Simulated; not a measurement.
# Calculated records

```xyz
1
Lattice="0.000 3.011 3.011 3.011 0.000 3.011 3.011 3.011 0.000" Properties=species:S:1:pos:R:3 pbc="T T T" subject="Which settings matter for the resistivity of Sr (Fm-3m)" method="DFT PBE, scalar-relativistic, plane waves, PAW" program="unnamed code" settings_of_one_run="cutoff 420 eV, 10×10×10 k-mesh, Methfessel-Paxton occupations, smearing width 0.2 eV, 12×12×12 scattering mesh, 2×2×2 q-mesh" cost="16 runs, 2.8 min in all on 4 threads of Arm Neoverse V1, shared host (the runs of this entry)" notes="The resistivity is not converged: the component that moves most changes by 13 % between the two finest meshes at 300 K. The Sommerfeld coefficient follows from γ = (π²/3) k_B² N(E_F)(1 + λ) with both spins counted, 6.46 with the factor and 5.53 without (mJ/(mol K²), run with k mesh 10×10×10). In the run quoted no mode is imaginary at the wavevectors of the 2×2×2 mesh; wavevectors off that mesh are interpolated. Only scattering by harmonic phonons counts; impurities, grain boundaries and thermal expansion are left out." run="PBE, q 2×2×2, k 10×10×10, scattering 12×12×12 (k mesh 10×10×10)" coupling_constant_lambda="0.168" log_mean_phonon_energy_omega_log="8.09 meV" states_at_the_fermi_level="1.17 states/eV/spin/cell" resistivity_at_300_k="17.7 μΩ cm" drude_plasma_energy="2.64 eV" resistivity_times_mean_free_path="27.4 × 10⁻¹⁶ Ω m²" hall_coefficient_at_300_k="104 × 10⁻¹¹ m³/C" change_between_its_two_finest_scattering_meshes="λ 142 %, resistivity at 300 K 13 %" time_of_that_run="20 s"
Sr    0.000    0.000    0.000
```

[Logs are printed without paths, hosts, clocks, repeated set-up lines and the standing remarks that a program may print on its own settings, such as how far it seeks lower states.]

[Hosts, paths, dates, database ids (printed as entryN), source tags and the programs' standing remarks are cut or masked in the printed files.]
